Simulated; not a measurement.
# Charge state −1 of Cs_Al in AlN (P6_3mc), part 2 of 2

One charge state (−1) of a substitutional impurity in AlN (P6_3mc), run in a cell of 72 host atoms with 1 Al taken out and 1 Cs put in.

Plane-wave PAW DFT, r2SCAN; relaxation and single points of a defect supercell at fixed charge in a uniform background.

So far: Set-up; Relaxing the atoms, r2SCAN.

**3. Single point on the relaxed structure**

Level of this step: plane-wave PAW DFT, r2SCAN; single point of a charged defect supercell on the structure relaxed with r2SCAN; PAW set soft_1.

The relaxed structure is kept and the sampling changed to a 2×2×2 shifted mesh. This run also reports how far each state near the gap is spread, and the spin density at the nuclei.

The sampling is now a 2×2×2 shifted mesh.

qm1_M1.point/input.yaml

```yaml
crystal:
  checkpoint: "../qm1_M1.relax.run"
  host: checkpoint
total_charge: -1
basis:
  ecutwfc: 500
  xc_grid: 2
hamiltonian:
  xc: r2scan
  pseudopotentials: { kind: paw, paw: { folder: soft_1 } }
kpoints:
  mp_grid: { grid: [2, 2, 2], shift: [0.5, 0.5, 0.5] }
magnetization:
  spin_polarized: true
  initial_magnetization: 1
  spin_locking: { lock_magnetization: hard }
scf:
  occupations: { method: fermi_dirac, width: 0.01 }
  max_iter: 80
output:
  forces: true
  eigenvalues: true
  charged_corrections:
    epsilon: [4.49, 4.49, 4.72]
    static_epsilon: [8.15, 8.15, 9.65]
    defect_position: [0.444444, 0.555556, 0.499602]
  eigenstates: { localisation: true }
  populations: true
  efg: {}
checkpoint:
  read: "../qm1_M1.relax.run"
  write: "../qm1_M1.point.run"
  compress: false
  write_wavefunctions: false
  write_every: 100000
```

Command:

```bash
$ dft run input.yaml --threads 4 --pin off --max-ram 15073MiB --backend cpu --events-out ev --progress --plain --runs-dir out
```

Numbers of over 12 decimals in the logs are rounded to 6 here.

Log:

```text
[...]
crystal.checkpoint: the structure is that of <dir>, a `relax` run, at its step 12: its result, under r2scan at a charge of -1 e; 72 atoms read, 0 with a starting moment; crystal.structure_sha256 for this input is
Cs: output.efg is read without spin–orbit coupling, which moves field gradients at and beside such atoms by some per cent and up to a factor of two; PAW files take it under magnetization.noncollinear and magnetization.spin_orbit
[...]
Crystal: 72 atoms, lattice volume = 748.907 Å³
Basis set: ecut = 500 eV, 18913 PW (Γ), exchange–correlation on 144×144×150 points (8 copies of the dense FFT grid, shifted against one another)
Bands: 220, of which v1, the nominal top of the filled ones, is band 148 counted from 1 (147 counted from 0)
Symmetry: 1 space group operations
[...]
k-points: 4 of 8 (time reversal used)
[...]
Stability of the state it starts from, as read at its close in the collinear treatment: not read, because the mixer in use, unlike msr1, does not test its closes by its own steps (another_mixer); its run was given moments
Starting moments: Σ|m| = 1 μB on 72 of 72 sites; this step starts from the density that it was given
[...]
SCF iter   8: F=-38549.948204 eV  HF=-38549.948204 eV  |F-HF|=3.51e-9  |Δ(HF+E_count)|=   6.20e-8  Δρ=1.65e-6 (↑1.65e-6 ↓1.65e-6)  dr2=5.19e-8  dr2_τ=7.28e-10  dr2_m=5.49e-10  M=1.000 μB ∫|m|=1.149 μB  ethr=3.39e-11  ⟨swp⟩=8.5  Hψ=6128  notcnv=0
SCF 1 converged in 8 iterations: F = -38549.948204 eV  dr2 = 5.19e-8
[...]
this state was not tested for a lower state beside it, because the mixer in use, unlike msr1, does not test its closes by its own steps (another_mixer; see scf.mixing.algorithm and scf.lower_state_search)
SCF converged after 8 iterations
Magnetization: 1.0000 μB (148.0000 up, 147.0000 down)
Absolute magnetization: 1.1494 μB (∫|ρ↑−ρ↓|, with the PAW one-centre terms)
[...]
Per-site moments (μB) at R_I (Å): [(5.1387271076661e-5, 0.768583), (-1.7807071652817782e-6, 0.745450), (0.000255134, 0.774968), [... 69 left out ...]
Free energy (F): -38549.948204 eV
[...]
Internal energy: -38549.948204 eV  (E = F + TS)
E sigma→0 (E₀):  -38549.948204 eV
Fermi energy:    9.083223 (↑ 10.745934, ↓ 9.083219) eV
[...]
--- Forces (eV/Å), atoms counted from 1 ---
  atom   1  Al     0.01727049    -0.01754610    -0.02232832
  atom   2  Al    -0.01676614     0.01591403    -0.01855972
  [... 7 atoms left out ...]
  atom  10  Al    -0.04499935     0.01027181    -0.00382585
  atom  11  N      0.07354715    -0.04348088     0.02833432
  [... 22 atoms left out ...]
  atom  34  Cs    -0.11163246     0.06623977    -0.07877158
  atom  35  N      0.06084775    -0.03303057     0.00829929
  atom  36  N     -0.06500243     0.03476912     0.02198645
  [... 3 atoms left out ...]
  atom  40  N     -0.04073274     0.02102218     0.09979895
  [... 1 atom left out ...]
  atom  42  Al    -0.03129481     0.03533861    -0.00169896
  atom  43  N      0.06752230    -0.05046930     0.04083760
  [... 22 atoms left out ...]
  atom  66  Al    -0.01976382     0.01203713    -0.01901073
  [... 6 atoms left out ...]
  max |Σ_I F_I| component: 3.53e-2 eV/Å
--- PAW observables at the nuclei: V_zz in 10²¹ V/m², potentials from the cell's mean, atoms counted from 1 ---
  [... 2 lines on atoms farther from the defect left out ...]
  atom   2  Al V_zz =    +2.190347   η = 0.6636   by run symmetry: allowed
            electrostatic potential = -1231.849863 V   contact ρ = 10108.555529 e/Å³   contact ρ_s (e/Å³): all electrons -0.007501, valence -0.007406
  [... 14 lines on atoms farther from the defect left out ...]
  atom  10  Al V_zz =    -2.349874   η = 0.6649   by run symmetry: allowed
[...]
atom  11  N  V_zz =    -2.819665   η = 0.1177   by run symmetry: allowed
[...]
atom  34  Cs V_zz =   -23.026070   η = 0.9678   by run symmetry: allowed
[...]
atom  35  N  V_zz =    +7.305612   η = 0.0544   by run symmetry: allowed
[...]
atom  36  N  V_zz =    +0.288697   η = 0.1981   by run symmetry: allowed
[...]
atom  40  N  V_zz =    -2.577159   η = 0.1116   by run symmetry: allowed
[...]
atom  42  Al V_zz =    -2.353180   η = 0.6638   by run symmetry: allowed
[...]
atom  43  N  V_zz =    -2.809794   η = 0.1174   by run symmetry: allowed
[...]
atom  66  Al V_zz =    +2.187184   η = 0.6680   by run symmetry: allowed
[...]
F Makov-Payne    = n/a  (the rows are of the electrons' constant alone; dft place-levels tells what screens the charge)
[...]
--- Band table (eV; the first three rows and the last of 8) ---
[...]
[... further k-points left out ...]
--- Löwdin populations: 72 sites ---
  site symbol       q [e]    m [muB]
     0     Al      1.8663    -0.0000
     1     Al      1.9135    -0.0001
  [... 7 atoms left out ...]
     9     Al      1.9050     0.0005
    10      N      6.1808     0.0305
  [... 22 atoms left out ...]
    33     Cs      7.6117     0.0986
    34      N      5.8911     0.7089
    35      N      6.0540     0.0043
  [... 3 atoms left out ...]
    39      N      6.1403     0.0437
  [... 1 atom left out ...]
    41     Al      1.9052     0.0005
    42      N      6.1806     0.0308
  [... 22 atoms left out ...]
    65     Al      1.9138    -0.0001
  [... 6 atoms left out ...]
  spilling = 0.009176 (of n_electrons = 295.000000)
```

The job ended after 2.9 min (4 threads of Arm Neoverse V1, shared host; peak memory 4.6 GiB).

Reading the cycles: dr2 is the Hartree energy of the density residual (eV), the measure of convergence; HF is the Harris–Foulkes estimate of the energy, which meets the free energy F at convergence.

Under r2SCAN at a 2×2×2 shifted mesh the largest force component on this structure is 0.11 eV/Å, so it isn't at rest in these settings.

States next to the filling edge at the first k-point, on the run's own zero (eigenstates.tsv). The participation number counts the atoms that a state is spread over, of 72; bands count from 0.

| spin | band | energy (eV) | occupation | participation | largest share on | share |
| --- | --- | --- | --- | --- | --- | --- |
| down | 141 | 6.962 | 1.00 | 34.3 | N11 | 0.06 |
| down | 142 | 7.059 | 1.00 | 21.8 | N43 | 0.13 |
| down | 143 | 7.133 | 1.00 | 20.3 | N36 | 0.12 |
| down | 144 | 7.925 | 1.00 | 5.3 | N40 | 0.41 |
| down | 145 | 8.339 | 1.00 | 5.3 | N11 | 0.29 |
| down | 146 | 8.803 | 1.00 | 5.4 | N11 | 0.29 |
| down | 147 | 9.393 | 0.00 | 3.3 | N35 | 0.53 |
| down | 148 | 13.057 | 0.00 | 46.2 | Cs34 | 0.05 |
| down | 149 | 13.238 | 0.00 | 53.4 | Al53 | 0.04 |
| down | 150 | 13.309 | 0.00 | 61.9 | Al18 | 0.03 |
| down | 151 | 13.380 | 0.00 | 63.6 | Al58 | 0.03 |
| up | 142 | 6.987 | 1.00 | 32.1 | N43 | 0.08 |
| up | 143 | 7.089 | 1.00 | 25.0 | N11 | 0.11 |
| up | 144 | 7.267 | 1.00 | 12.4 | N35 | 0.22 |
| up | 145 | 8.024 | 1.00 | 5.9 | N40 | 0.38 |
| up | 146 | 8.374 | 1.00 | 5.7 | N11 | 0.28 |
| up | 147 | 8.730 | 1.00 | 5.4 | N43 | 0.29 |
| up | 148 | 13.044 | 0.00 | 45.0 | Cs34 | 0.06 |
| up | 149 | 13.232 | 0.00 | 53.1 | Al53 | 0.04 |
| up | 150 | 13.295 | 0.00 | 61.5 | Cs34 | 0.03 |
| up | 151 | 13.367 | 0.00 | 63.9 | Al58 | 0.03 |
| up | 152 | 13.477 | 0.00 | 62.3 | Cs34 | 0.03 |

Under r2SCAN at the first k-point of a 2×2×2 shifted mesh, the highest filled state is spin down, spread over 5 of 72 atoms, and the lowest empty one, 0.59 eV above it, is spin down, spread over 3 of 72 atoms.

Löwdin populations of the atoms near the centre, and their excess over far atoms of the same element, which can also hold differences between inequivalent host sites (the log counts sites from 0):

| atom | distance from the centre (Å) | electrons | excess |
| --- | --- | --- | --- |
| Cs34 | 0.28 | 7.612 | - |
| N11 | 2.31 | 6.181 | 0.100 |
| N43 | 2.32 | 6.181 | 0.100 |
| N35 | 2.47 | 5.891 | -0.190 |
| N40 | 2.70 | 6.140 | 0.059 |
| Al10 | 3.11 | 1.905 | 0.039 |
| Al42 | 3.12 | 1.905 | 0.039 |
| Al2 | 3.12 | 1.914 | 0.048 |

The largest moments in the atoms' spheres: N35 0.50, Cs34 0.08, N27 0.04, N59 0.04, N40 0.03, N43 0.02 μB.

Isotropic hyperfine couplings from the contact spin densities (Fermi contact term with core polarisation, no dipolar part), the largest:

| atom | isotope | distance from the centre (Å) | contact spin density (e/Å³) | A (MHz) |
| --- | --- | --- | --- | --- |
| Cs34 | 133Cs | 0.28 | 3.11 | 272.1 |
| N35 | 14N | 2.47 | 0.674 | 32.3 |
| Al26 | 27Al | 3.19 | -0.123 | -21.2 |
| Al58 | 27Al | 3.19 | -0.123 | -21.2 |
| Al33 | 27Al | 3.27 | -0.0943 | -16.3 |
| Al42 | 27Al | 3.12 | 0.0412 | 7.1 |
| Al10 | 27Al | 3.11 | 0.0409 | 7.1 |
| N27 | 14N | 4.78 | 0.0806 | 3.9 |
| N59 | 14N | 4.78 | 0.0799 | 3.8 |
| N40 | 14N | 2.70 | 0.0613 | 2.9 |

From the caveats of place-levels on the r2SCAN run of this state at a 2×2×2 shifted mesh, each cut to its opening words:

- charge −1 (1 μB): it parts from the run at its places by a charge that spreads by about 1.6 Å along one vector (1.4 Å or more is wide), by its potential at epsilon [4.49, 4.49, [...]
- charge −1 (1 μB): its displacements don't fall off away from the defect: farther atoms stand 0.038 Å off the host's places
- charge −1 (1 μB): flagged: stability check not made

**4. Results**

- charge: −1
- total moment: 1.00 μB, locked in the input
- energy gained in the first finished relaxation of this state as set up: 15.09 eV, from the randomly displaced start
- largest displacement from the ideal sites: 0.80 Å
- neighbours of Cs34: N 2.35, N 2.48, N 2.48, N 2.53, Al 2.97, Al 3.01, Al 3.01 Å
- correction by place-levels, image charge and alignment (r2SCAN): -0.13 eV
- move of Cs34 off its site: 0.27 Å
- highest filled state at the first k-point: spin down, spread over 5 of 72 atoms
- lowest empty state at the first k-point: 0.59 eV above it, spin down, spread over 3 of 72 atoms
- largest moment in an atom's sphere: 0.50 μB on N35
- largest contact hyperfine coupling: 272 MHz (133Cs, Cs34)

**Reading.** At charge −1 the cell relaxes by 15.09 eV from its start (a figure that depends in part on that start) in its first finished relaxation; after the last one (r2SCAN) atoms stand up to 0.80 Å from the ideal sites; at the first k-point the highest filled state is spread over 5 of 72 atoms and the lowest empty one lies 0.59 eV above it. place-levels (r2SCAN) holds charge −1 at 1 μB, and puts (0/−1) at 1.74 eV and (−1/−2) at 2.39 eV above the valence top, with a gap of 4.88 eV. The energy fell by 15.088 eV from the randomly displaced start; against the sites as typed, N40 ends farthest off, by 0.80 Å, once the mean shift is taken out. Against a neutral run at the same places, place-levels reads the difference in charge as wide (1.64 Å where it is widest against the cell, wide from 1.40 Å); the carrier so read can be that of either run. What this leaves open: r2SCAN makes the gap too small and tends to spread out bound carriers; spin–orbit coupling, which can matter with heavy atoms, is left out; force components of up to 0.11 eV/Å remain in a run at the final settings.

[Logs are printed without paths, hosts, clocks, repeated set-up lines and the standing remarks that a program may print on its own settings, such as how far it seeks lower states.]

[Hosts, paths, dates, database ids (printed as entryN), source tags and the programs' standing remarks are cut or masked in the printed files.]

[A defect's name tells the site on which it was built; relaxed atoms can leave that site.]

[For some hosts the program warned that the k-mesh of the response run may be too coarse for force constants and the static dielectric constant; such warnings are not shown here.]
